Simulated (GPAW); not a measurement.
# Core-hole calculation of the B K edge in B on a As site (antisite) in BAs, part 2 of 2

What would an atomic-resolution core-loss or X-ray measurement see at and around this defect? System: B on a As site (antisite) in BAs.

GPAW 26.7.0; X-ray absorption from dipole matrix elements to empty bands, plane-wave PAW PBE.

So far. Step 3 (The field without a hole): The mesh shows no gap, so the system is treated as a metal and the core electron is put at the Fermi level (neutral cell).

### Step 5. Spectrum with XCH, B atom 1

The holes are 6.8 Å apart. In GPAW the data set carries the hole's charge, so charge=0 means a charged cell and charge=-1 a neutral one. The excited electron is kept in the cell, where it fills the lowest empty states and screens the hole. After the field has converged, empty bands are computed with the density fixed and the dipole matrix elements are summed.

The absorber has 4 B at 1.86 Å (tetrahedral; the defect atom itself).

Input file xas.py:

```python
import numpy as np
from ase import Atoms
from ase.parallel import parprint, paropen
from gpaw import GPAW, PW, FermiDirac, Mixer, MixerDif, setup_paths
from gpaw.test import gen
setup_paths.insert(0, '.')
gen('B', name='fch1s', xcname='PBE', corehole=(1, 0, 1), write_xml=True)
from gpaw.mpi import world
world.barrier()

atoms = Atoms('BAs7B8',
    cell=[[0, 4.777, 4.777],
     [4.777, 0, 4.777],
     [4.777, 4.777, 0]],
    scaled_positions=[[0.3749997, 0.3749997, 0.3749997],
     [0.3758533, 0.3758533, 0.8741466],
     [0.3758533, 0.8741466, 0.3758533],
     [0.8741466, 0.3758533, 0.3758533],
     [0.3758533, 0.8741467, 0.8741467],
     [0.8741467, 0.3758533, 0.8741467],
     [0.8741467, 0.8741467, 0.3758533],
     [0.875, 0.875, 0.875],
     [0.0005433, 0.0005433, 0.0005433],
     [0.0005432, 0.0005432, 0.4983705],
     [0.0005432, 0.4983705, 0.0005432],
     [0.4983705, 0.0005432, 0.0005432],
     [0.0370543, 0.4876485, 0.4876485],
     [0.4876485, 0.0370543, 0.4876485],
     [0.4876485, 0.4876485, 0.0370543],
     [0.4876483, 0.4876483, 0.4876483]],
    pbc=True)
atoms.calc = calc = GPAW(legacy_gpaw=True, mode=PW(400), xc='PBE', setups={0: 'fch1s'},
    kpts={'size': (4, 4, 4), 'gamma': True}, occupations=FermiDirac(0.1),
    charge=-1, mixer=Mixer(0.1, 5, 50), maxiter=150,
    convergence={'density': 0.0001}, txt='scf.txt')
energy = atoms.get_potential_energy() + calc.get_reference_energy()
ef = calc.get_fermi_level()
out = dict(energy=energy, fermi=ef, forces=atoms.get_forces().tolist())
parprint(f'all-electron energy {energy:.4f} eV, Fermi level {ef:.4f} eV')
ev = np.array([[calc.get_eigenvalues(k, s) for k in range(len(calc.get_ibz_k_points()))] for s in range(calc.get_number_of_spins())])
out['homo'], out['lumo'], out['counts'] = ev[ev < ef].max(), ev[ev > ef].min(), sorted(set((ev < ef).sum((0, 2)).tolist()))
out['filled'] = (ev[:, 0] < ef).sum(1).tolist()

from ase.units import Ha
from gpaw.xas import dipole_matrix_elements
nb = int(calc.get_number_of_electrons() / 2) + 104
top, nb = nb, nb + 8 + nb // 12
nscf = calc.fixed_density(kpts={'size': (5, 5, 5), 'gamma': True}, nbands=nb,
    convergence={'bands': top, 'eigenstates': 1e-5}, maxiter=60, txt='nscf.txt')
cell = atoms.cell.array
ops = [cell.T @ U.T @ np.linalg.inv(cell.T) for U in nscf.wfs.kd.symmetry.op_scc]
E = np.arange(-6, 28, 0.1)
fwhm = np.interp(E, [4, 25], [0.9, 3.5])
Y, X, zero, highest = 0, 0, 1e9, 1e9
for spin in range(nscf.get_number_of_spins()):
    wfs = nscf.wfs
    A = dipole_matrix_elements(wfs.setups[0])
    eps = np.zeros((wfs.kd.nibzkpts, nb))
    d = np.zeros((3, A.shape[1], wfs.kd.nibzkpts, nb), complex)
    for kpt in wfs.kpt_u:
        if kpt.s == spin and 0 in kpt.P_ani:
            eps[kpt.k] = kpt.eps_n * Ha
            d[:, :, kpt.k] = (kpt.weight * wfs.nspins / 2) ** 0.5 * np.inner(A, kpt.P_ani[0])
    world.sum(eps)
    world.sum(d)
    T = np.einsum('amkn,bmkn->abkn', d, d.conj()).real
    T = sum(np.einsum('ai,ijkn,bj->abkn', R, T, R) for R in ops) / len(ops)
    empty = eps > ef
    zero, highest = min(zero, eps[empty].min()), min(highest, eps[:, top - 1].min())
    lines = [(eps, T, empty)] if spin == 0 else lines + [(eps, T, empty)]
for eps, T, empty in lines:
    f = np.einsum('aakn->akn', T).reshape(3, -1)
    x = eps.ravel() - zero
    w = np.interp(x, E, fwhm) / 2.35482
    g = np.exp(-0.5 * ((E[:, None] - x) / w) ** 2) / (w * (2 * np.pi) ** 0.5)
    Y = Y + (f * empty.ravel()) @ g.T
    X = X + (f * ~empty.ravel()) @ g.T
out.update(E=E.round(2).tolist(), xas=Y.tolist(), xes=X.tolist(), zero=zero, valid=highest - zero, nk=len(eps), nb=nb)
for i in range(0, len(E), 10):
    parprint(f'{E[i]:7.2f}', *(f'{v:10.3e}' for v in Y[:, i]))
import json
with paropen('out.json', 'w') as f:
    json.dump(out, f)
```

Run with:

```
> OMP_NUM_THREADS=1 mpirun -n 4 gpaw python xas.py
```

Numbers of over 12 decimals in the logs are rounded to 6 here.

The program printed:

```text
Input parameters:
  charge: -1
  convergence: {density: 0.0001}
  kpts: {gamma: True,
         size: (4, 4, 4)}
  maxiter: 150
  mixer: {backend: pulay,
          beta: 0.1,
          method: separate,
          nmaxold: 5,
          weight: 50}
  mode: {ecut: 400.0,
         name: pw}
  occupations: {fixmagmom: False,
                name: fermi-dirac,
                width: 0.1}
  setups: {0: fch1s}
  xc: PBE

Initialize ...

[... PAW data sets ...]

Reference energy: -436339.146968  # eV

Spin-paired calculation

[... convergence settings ...]
Symmetries present (total): 6
  [... symmetry matrices ...]

64 k-points: 4 x 4 x 4 Monkhorst-Pack grid + [1/8,1/8,1/8]
13 k-points in the irreducible part of the Brillouin zone
       k-points in crystal coordinates                weights
   0:     0.00000000    0.00000000    0.00000000          1/64
   1:     0.25000000    0.00000000   -0.25000000          6/64
   2:     0.25000000    0.00000000    0.00000000          6/64
   3:     0.25000000    0.25000000   -0.25000000          6/64
   4:     0.25000000    0.25000000    0.00000000          6/64
   5:     0.25000000    0.25000000    0.25000000          2/64
   6:     0.50000000    0.00000000    0.00000000          3/64
   7:     0.50000000    0.25000000   -0.25000000          6/64
   8:     0.50000000    0.25000000    0.00000000         12/64
   9:     0.50000000    0.25000000    0.25000000          6/64
          ...
  12:     0.50000000    0.50000000    0.50000000          1/64

Wave functions: Plane wave expansion
  Cutoff energy: 400.000 eV
  Number of coefficients (min, max): 3839, 3984
  Pulay-stress correction: 0.000000 eV/Ang^3 (de/decut=0.000000)
  Using FFTW library
  Wavefunction extrapolation:
    Improved wavefunction reuse through dual PAW basis

Occupation numbers: Fermi-Dirac:
  width: 0.1000  # eV

Eigensolver
   Davidson(niter=2)

Densities:
  Coarse grid: 32*32*32 grid
  Fine grid: 64*64*64 grid
  Total Charge: 0.000000

Density mixing:
  Method: separate
  Backend: pulay
  Linear mixing parameter: 0.1
  old densities: 5
  Width of damping distribution: 1.1
  Damping of long wavelength oscillations: 50

[... Hamiltonian set-up ...]
Number of atoms: 16
Number of atomic orbitals: 64
Number of bands in calculation: 42
Number of valence electrons: 63
Bands to converge: occupied

... initialized

Initializing position-dependent things.

Density initialized from atomic densities
Creating initial wave functions:
  42 bands from LCAO basis set

                                 As
                          As

                           As
                    As         As

                        As
                     B    As
               B
                B B

         B          B
             B

              B
       B

Atomic positions and initial magnetic moments

Positions:
   0 B      3.582747    3.582747    3.582747    ( 0.0000,  0.0000,  0.0000)
   1 As     5.971250    5.971250    3.590902    ( 0.0000,  0.0000,  0.0000)
   2 As     5.971250    3.590902    5.971250    ( 0.0000,  0.0000,  0.0000)
   3 As     3.590902    5.971250    5.971250    ( 0.0000,  0.0000,  0.0000)
   4 As     8.351598    5.971250    5.971250    ( 0.0000,  0.0000,  0.0000)
   5 As     5.971250    8.351598    5.971250    ( 0.0000,  0.0000,  0.0000)
   6 As     5.971250    5.971250    8.351598    ( 0.0000,  0.0000,  0.0000)
[...]
13 B      2.506505    4.658994    2.506505    ( 0.0000,  0.0000,  0.0000)
  14 B      2.506505    2.506505    4.658994    ( 0.0000,  0.0000,  0.0000)
  15 B      4.658992    4.658992    4.658992    ( 0.0000,  0.0000,  0.0000)

Unit cell:
           periodic     x           y           z      points  spacing
  1. axis:    yes    0.000000    4.777000    4.777000    32     0.1724
  2. axis:    yes    4.777000    0.000000    4.777000    32     0.1724
  3. axis:    yes    4.777000    4.777000    0.000000    32     0.1724

  Lengths:   6.755698   6.755698   6.755698
  Angles:   60.000000  60.000000  60.000000

Effective grid spacing dv^(1/3) = 0.1881

iter:   1  -121.369079
iter:   2  -112.879620   -1.27  -0.67
iter:   3  -106.085615   -0.70  -0.77
iter:   4  -105.852705   -1.70  -1.08
iter:   5  -105.836510   -2.05  -1.27
iter:   6  -105.901997   -1.98  -1.51
iter:   7  -105.820449   -2.19  -1.80
iter:   8  -105.806988   -4.19  -2.14
iter:   9  -105.809877c  -2.98  -2.27
iter:  10  -105.802757c  -3.26  -2.33
iter:  11  -105.801656c  -4.89  -2.71
iter:  12  -105.801414c  -4.89  -2.87
iter:  13  -105.801362c  -5.33  -3.14
iter:  14  -105.801354c  -5.88  -3.24
iter:  15  -105.801425c  -5.28  -3.30
iter:  16  -105.801357c  -5.65  -3.23
iter:  17  -105.801358c  -6.49  -3.60
iter:  18  -105.801357c  -6.65  -3.69
iter:  19  -105.801356c  -6.66  -3.81
iter:  20  -105.801357c  -7.58c -4.58c

Converged after 20 iterations.

Dipole moment: (23.238564, 23.238564, 23.238564) |e|*Ang

Energy contributions relative to reference atoms: (reference = -436339.146968)

Kinetic:       +113.469480
Potential:     -110.724941
External:        +0.000000
XC:            -108.453191
Entropy (-ST):   -0.040205
Local:           -0.072603
SIC:             +0.000000
--------------------------
Free energy:   -105.821459
Extrapolated:  -105.801357

Showing only first 2 kpts
 Kpt  Band  Eigenvalues  Occupancy
  0    29      7.43998    0.00098
  0    30      7.43998    0.00098
  0    31      7.44002    0.00098
  0    32      8.81543    0.00000

  1    29      5.35474    2.00000
  1    30      5.41782    1.99999
  1    31      6.97171    0.10049
[...]
Fermi level: 6.67778

No gap
No difference between direct/indirect transitions

Forces in eV/Ang:
  0 B    -0.00004   -0.00004   -0.00004
  1 As   -0.00002   -0.00002   -0.07192
  2 As   -0.00002   -0.07192   -0.00002
  3 As   -0.07192   -0.00002   -0.00002
  4 As    0.07193   -0.00000   -0.00000
  5 As   -0.00000    0.07193   -0.00000
  6 As   -0.00000   -0.00000    0.07193
[...]
13 B     0.64998   -0.64997    0.64998
 14 B     0.64998    0.64998   -0.64997
 15 B    -0.64991   -0.64991   -0.64991
Scalar-relativistic atomic PBE calculation for B (Boron, Z=5)
Core hole in 1s state (1s occupation: 1.0)
300 radial gridpoints.
|------------------------------------------------|
|------------------------------------------------|
[... the atom generator's iteration count ...]

Energy contributions:
-------------------------
Kinetic:      +16.923827
XC:            -2.446370
Potential:    -31.470903
-------------------------
Total:        -16.993446

state      eigenvalue         ekin         rmax
-----------------------------------------------
1s^1.0 :    -8.619813    12.014061        0.202
2s^2.0 :    -0.872538     1.686908        1.272
2p^1.0 :    -0.649578     1.535951        1.118
-----------------------------------------------
(units: Bohr and Hartree)

Generating PAW setup
Kinetic energy of the core from tauc = 12.018096
Cutoffs:
rc(s)=1.200
rc(p)=1.200
rc(d)=1.200
rc(vbar)=1.080
rc(comp)=1.200
rc(nct)=1.200

Kinetic energy of the core states: 12.014061
Charge: 1.0
Core electrons: 1.0
Valence electrons: 3.0
Pseudo-core charge: 0.035742
Shape function alpha=6.944
Pseudo-electron charge 3.043936
state    eigenvalue         norm
--------------------------------
2s(2) :    -0.872538     1.031866
*s    :     0.127462
2p(1) :    -0.649578     0.944462
*p    :     0.350422
*d    :     0.000000
--------------------------------

Diagonalizing with gridspacing h=0.050

state   all-electron     PAW
-------------------------------
2s:      -0.872538    -0.873275
2p:      -0.649578    -0.650581
*d:                   -0.077574
*f:                   -0.014711
-------------------------------
all-electron energy -436444.9483 eV, Fermi level 6.6778 eV
[...]
25.00  3.084e-04  3.084e-04  3.084e-04
  26.00  2.977e-04  2.977e-04  2.977e-04
  27.00  2.666e-04  2.666e-04  2.666e-04
```

Run time: 89 s. Hardware: 4 MPI ranks of Arm Neoverse V1, shared host; peak memory 0.36 GiB; 5.9 min of CPU time.

The B K spectrum, B atom 1, excited-electron core hole (neutral cell) (energy from the lowest empty level; intensity scaled to a mean of 1 over the first 20 eV):

```csv
E (eV),intensity
-2.0,0.00
-1.5,0.00
-1.0,0.00
-0.5,0.06
0.0,0.19
0.5,0.21
1.0,0.07
1.5,0.01
2.0,0.02
2.5,0.10
3.0,0.34
3.5,0.72
4.0,0.94
4.5,1.17
5.0,1.75
5.5,2.03
6.0,1.75
6.5,1.31
7.0,0.96
7.5,0.82
8.0,0.96
8.5,1.46
9.0,2.16
9.5,2.53
10.0,2.31
10.5,1.82
11.0,1.42
11.5,1.21
12.0,1.14
12.5,1.18
13.0,1.27
13.5,1.35
14.0,1.40
14.5,1.40
15.0,1.32
15.5,1.13
16.0,0.89
16.5,0.66
17.0,0.47
17.5,0.34
18.0,0.26
18.5,0.22
19.0,0.23
19.5,0.26
20.0,0.30
20.5,0.36
21.0,0.41
21.5,0.47
22.0,0.52
22.5,0.56
23.0,0.59
23.5,0.61
24.0,0.62
24.5,0.63
25.0,0.63
```

Main maxima below 24 eV (height): 0.3 eV (0.22), 5.5 eV (2.03), 9.5 eV (2.53) and 14.3 eV (1.41). A K edge sees empty p states on the absorber.

The total-energy difference is 191.79 eV. One term is added: -5.59 eV, since the hole is spin-paired here and a spin-polarised one costs that much less in the free atom (computed apart). The photon energy is then 186.20 eV. The functional leaves an error of a few eV in such absolute values.

### Step 6. Spectrum with XCH, B atom 14

The holes are 6.8 Å apart. The excited electron is kept in the cell, where it fills the lowest empty states and screens the hole. After the field has converged, empty bands are computed with the density fixed and the dipole matrix elements are summed.

The absorber has 1 B at 1.86 Å and 3 As at 2.14 Å (distorted tetrahedral; 1.9 Å from the defect atom).

xas.py, as its differences from that of step 5:

```diff
@@ -31,3 +31,3 @@
     pbc=True)
-atoms.calc = calc = GPAW(legacy_gpaw=True, mode=PW(400), xc='PBE', setups={0: 'fch1s'},
+atoms.calc = calc = GPAW(legacy_gpaw=True, mode=PW(400), xc='PBE', setups={13: 'fch1s'},
     kpts={'size': (4, 4, 4), 'gamma': True}, occupations=FermiDirac(0.1),
@@ -56,3 +56,3 @@
     wfs = nscf.wfs
-    A = dipole_matrix_elements(wfs.setups[0])
+    A = dipole_matrix_elements(wfs.setups[13])
     eps = np.zeros((wfs.kd.nibzkpts, nb))
@@ -60,5 +60,5 @@
     for kpt in wfs.kpt_u:
-        if kpt.s == spin and 0 in kpt.P_ani:
+        if kpt.s == spin and 13 in kpt.P_ani:
             eps[kpt.k] = kpt.eps_n * Ha
-            d[:, :, kpt.k] = (kpt.weight * wfs.nspins / 2) ** 0.5 * np.inner(A, kpt.P_ani[0])
+            d[:, :, kpt.k] = (kpt.weight * wfs.nspins / 2) ** 0.5 * np.inner(A, kpt.P_ani[13])
     world.sum(eps)
```

The program printed:

```text
Input parameters:
  charge: -1
  convergence: {density: 0.0001}
  kpts: {gamma: True,
         size: (4, 4, 4)}
  maxiter: 150
  mixer: {backend: pulay,
          beta: 0.1,
          method: separate,
          nmaxold: 5,
          weight: 50}
  mode: {ecut: 400.0,
         name: pw}
  occupations: {fixmagmom: False,
                name: fermi-dirac,
                width: 0.1}
  setups: {13: fch1s}
  xc: PBE

[...]
*p    :     0.350422
*d    :     0.000000
--------------------------------

Diagonalizing with gridspacing h=0.050

state   all-electron     PAW
-------------------------------
2s:      -0.872538    -0.873275
2p:      -0.649578    -0.650581
*d:                   -0.077574
*f:                   -0.014711
-------------------------------
all-electron energy -436443.7144 eV, Fermi level 6.8702 eV
[...]
26.00  2.684e-04  2.684e-04  2.684e-04
  27.00  2.506e-04  2.507e-04  2.506e-04
[key lines of the parts left out:]
Converged after 17 iterations.
Dipole moment: (22.652322, 23.276740, 22.652322) |e|*Ang
Free energy:   -104.594889
Fermi level: 6.87024
```

The job ended after 2.8 min (4 MPI ranks; peak memory 0.45 GiB; 11 min of CPU time).

The B K spectrum, B atom 14, excited-electron core hole (neutral cell) (energy from the lowest empty level; intensity scaled to a mean of 1 over the first 20 eV):

```csv
E (eV),intensity
-2.0,0.00
-1.0,0.00
0.0,0.12
1.0,0.14
2.0,1.67
3.0,2.10
4.0,2.57
5.0,1.60
6.0,1.00
7.0,0.79
8.0,0.77
9.0,1.35
10.0,1.23
11.0,0.96
12.0,0.89
13.0,0.82
14.0,0.79
15.0,0.85
16.0,0.71
17.0,0.49
18.0,0.38
19.0,0.41
20.0,0.48
21.0,0.57
22.0,0.63
23.0,0.64
24.0,0.62
```

Main maxima below 24 eV (height): 2.5 eV (2.29), 4.2 eV (2.67), 9.3 eV (1.41), 15.0 eV (0.85) and 22.8 eV (0.64). 

The total-energy difference is 193.03 eV. With the free-atom term of -5.59 eV for this edge, the photon energy is 187.44 eV.

### Step 7. Spectrum with XCH, B atom 9

The holes are 6.8 Å apart. The excited electron is kept in the cell, where it fills the lowest empty states and screens the hole. After the field has converged, empty bands are computed with the density fixed and the dipole matrix elements are summed.

The absorber has 4 As at 2.07 Å (tetrahedral; 4.0 Å from the defect atom).

xas.py, as its differences from that of step 6:

```diff
@@ -31,3 +31,3 @@
     pbc=True)
-atoms.calc = calc = GPAW(legacy_gpaw=True, mode=PW(400), xc='PBE', setups={13: 'fch1s'},
+atoms.calc = calc = GPAW(legacy_gpaw=True, mode=PW(400), xc='PBE', setups={8: 'fch1s'},
     kpts={'size': (4, 4, 4), 'gamma': True}, occupations=FermiDirac(0.1),
@@ -56,3 +56,3 @@
     wfs = nscf.wfs
-    A = dipole_matrix_elements(wfs.setups[13])
+    A = dipole_matrix_elements(wfs.setups[8])
     eps = np.zeros((wfs.kd.nibzkpts, nb))
@@ -60,5 +60,5 @@
     for kpt in wfs.kpt_u:
-        if kpt.s == spin and 13 in kpt.P_ani:
+        if kpt.s == spin and 8 in kpt.P_ani:
             eps[kpt.k] = kpt.eps_n * Ha
-            d[:, :, kpt.k] = (kpt.weight * wfs.nspins / 2) ** 0.5 * np.inner(A, kpt.P_ani[13])
+            d[:, :, kpt.k] = (kpt.weight * wfs.nspins / 2) ** 0.5 * np.inner(A, kpt.P_ani[8])
     world.sum(eps)
```

The program printed:

```text
Input parameters:
  charge: -1
  convergence: {density: 0.0001}
  kpts: {gamma: True,
         size: (4, 4, 4)}
  maxiter: 150
  mixer: {backend: pulay,
          beta: 0.1,
          method: separate,
          nmaxold: 5,
          weight: 50}
  mode: {ecut: 400.0,
         name: pw}
  occupations: {fixmagmom: False,
                name: fermi-dirac,
                width: 0.1}
  setups: {8: fch1s}
  xc: PBE

[...]
*p    :     0.350422
*d    :     0.000000
--------------------------------

Diagonalizing with gridspacing h=0.050

state   all-electron     PAW
-------------------------------
2s:      -0.872538    -0.873275
2p:      -0.649578    -0.650581
*d:                   -0.077574
*f:                   -0.014711
-------------------------------
all-electron energy -436443.4360 eV, Fermi level 7.1129 eV
[...]
26.00  3.062e-04  3.062e-04  3.062e-04
  27.00  3.091e-04  3.091e-04  3.091e-04
[key lines of the parts left out:]
Converged after 19 iterations.
Dipole moment: (23.890529, 23.890529, 23.890529) |e|*Ang
Free energy:   -104.318395
Fermi level: 7.11292
```

Run time: 94 s. Hardware: 4 MPI ranks; peak memory 0.36 GiB.

The B K spectrum, B atom 9, excited-electron core hole (neutral cell) (energy from the lowest empty level; intensity scaled to a mean of 1 over the first 20 eV):

```csv
E (eV),intensity
-2.0,0.00
-1.4,0.00
-0.8,0.00
-0.2,0.03
0.4,0.14
1.0,0.79
1.6,2.00
2.2,1.45
2.8,1.26
3.4,1.61
4.0,2.55
4.6,2.87
5.2,1.79
5.8,1.43
6.4,1.21
7.0,1.01
7.6,1.00
8.2,1.16
8.8,1.28
9.4,1.06
10.0,0.86
10.6,0.87
11.2,0.89
11.8,0.81
12.4,0.70
13.0,0.60
13.6,0.57
14.2,0.63
14.8,0.73
15.4,0.76
16.0,0.68
16.6,0.53
17.2,0.41
17.8,0.34
18.4,0.34
19.0,0.37
19.6,0.42
20.2,0.47
20.8,0.54
21.4,0.60
22.0,0.66
22.6,0.69
23.2,0.70
23.8,0.68
24.4,0.66
```

Main maxima below 24 eV (height): 1.7 eV (2.04), 4.4 eV (3.00), 8.7 eV (1.29) and 15.3 eV (0.76). 

The total-energy difference is 193.30 eV. With the free-atom term of -5.59 eV for this edge, the photon energy is 187.71 eV.

### Step 8. The sites side by side

```csv
atom,surroundings,onset shift (eV),energy of the highest intensity below 16 eV
1,4 B at 1.86 Å (tetrahedral; the defect atom itself),+0.00,9.5
14,1 B at 1.86 Å and 3 As at 2.14 Å (distorted tetrahedral; 1.9 Å from the defect atom),+1.23,4.2
9,4 As at 2.07 Å (tetrahedral; 4.0 Å from the defect atom),+1.51,4.4
```

On one energy scale, from the first site's zero:

```csv
E (eV),atom 1,atom 14,atom 9
-2.0,0.00,0.00,0.00
-1.0,0.00,0.00,0.00
0.0,0.19,0.00,0.00
1.0,0.07,0.07,0.01
2.0,0.02,0.12,0.18
3.0,0.34,1.15,1.86
4.0,0.94,2.20,1.20
5.0,1.75,2.38,1.70
6.0,1.75,2.03,2.97
7.0,0.96,1.04,1.53
8.0,0.96,0.85,1.17
9.0,2.16,0.70,0.99
10.0,2.31,1.25,1.25
11.0,1.42,1.32,1.02
12.0,1.14,0.99,0.86
13.0,1.27,0.90,0.86
14.0,1.40,0.84,0.68
15.0,1.32,0.79,0.57
16.0,0.89,0.84,0.68
17.0,0.47,0.76,0.76
18.0,0.26,0.53,0.56
19.0,0.23,0.39,0.37
20.0,0.30,0.40,0.34
21.0,0.41,0.47,0.41
22.0,0.52,0.55,0.50
23.0,0.59,0.62,0.61
24.0,0.62,0.64,0.69
25.0,0.63,0.62,0.69
```

### Step 9. Results

```
absorber and edge                               : B K, atom 1 of the ground-state input (counted from 1)
surroundings                                    : 4 B at 1.86 Å (tetrahedral; the defect atom itself)
highest intensity below 16 eV                   : 9.5 eV above the zero, height 2.53
photon energy of the zero, with the added terms : 186.2 eV (raw 191.8 eV; uncertain by a few eV)
```

The B K edge of atom 1, with 4 B at 1.86 Å (tetrahedral; the defect atom itself), has its highest intensity of the first 16 eV at 9.5 eV above the zero, near 196 eV in photon energy (uncertain by a few eV), 2.5 times the mean level of the first 20 eV (Gaussian full width 0.9 eV up to 4 eV, rising linearly to 3.5 eV at 25 eV). The B K spectra of the 3 sites differ in shape by up to 51 % r.m.s. after the best shift, and their zeros spread over 1.51 eV. The cell shows no gap over 0.35 eV; the host's own band filling, the defect's levels or the functional may be the cause. The first peak sits at the Fermi energy, where the partly filled level is cut, so its height is uncertain. In so small a cell the defects form an ordered array, and no site is far from one. The mesh is coarse (0.23 Å⁻¹ between points), so small maxima may be mesh ripples.

[Banner, clock and machine lines of the logs are left out without a mark of their own.]

[Logs are printed without paths, hosts, clocks, repeated set-up lines and the standing remarks that a program may print on its own settings, such as how far it seeks lower states.]

[Hosts, paths, dates, database ids (printed as entryN), source tags and the programs' standing remarks are cut or masked in the printed files.]

[Lists of maxima count a maximum above −3 eV only where it reaches 4 % of the highest in the window and stands out from its surroundings by 2 % of it (1.5 % where it reaches 55 %); shoulders and weaker maxima are passed over, and of the rest the first, up to two pre-edge ones and the few strongest are named.]
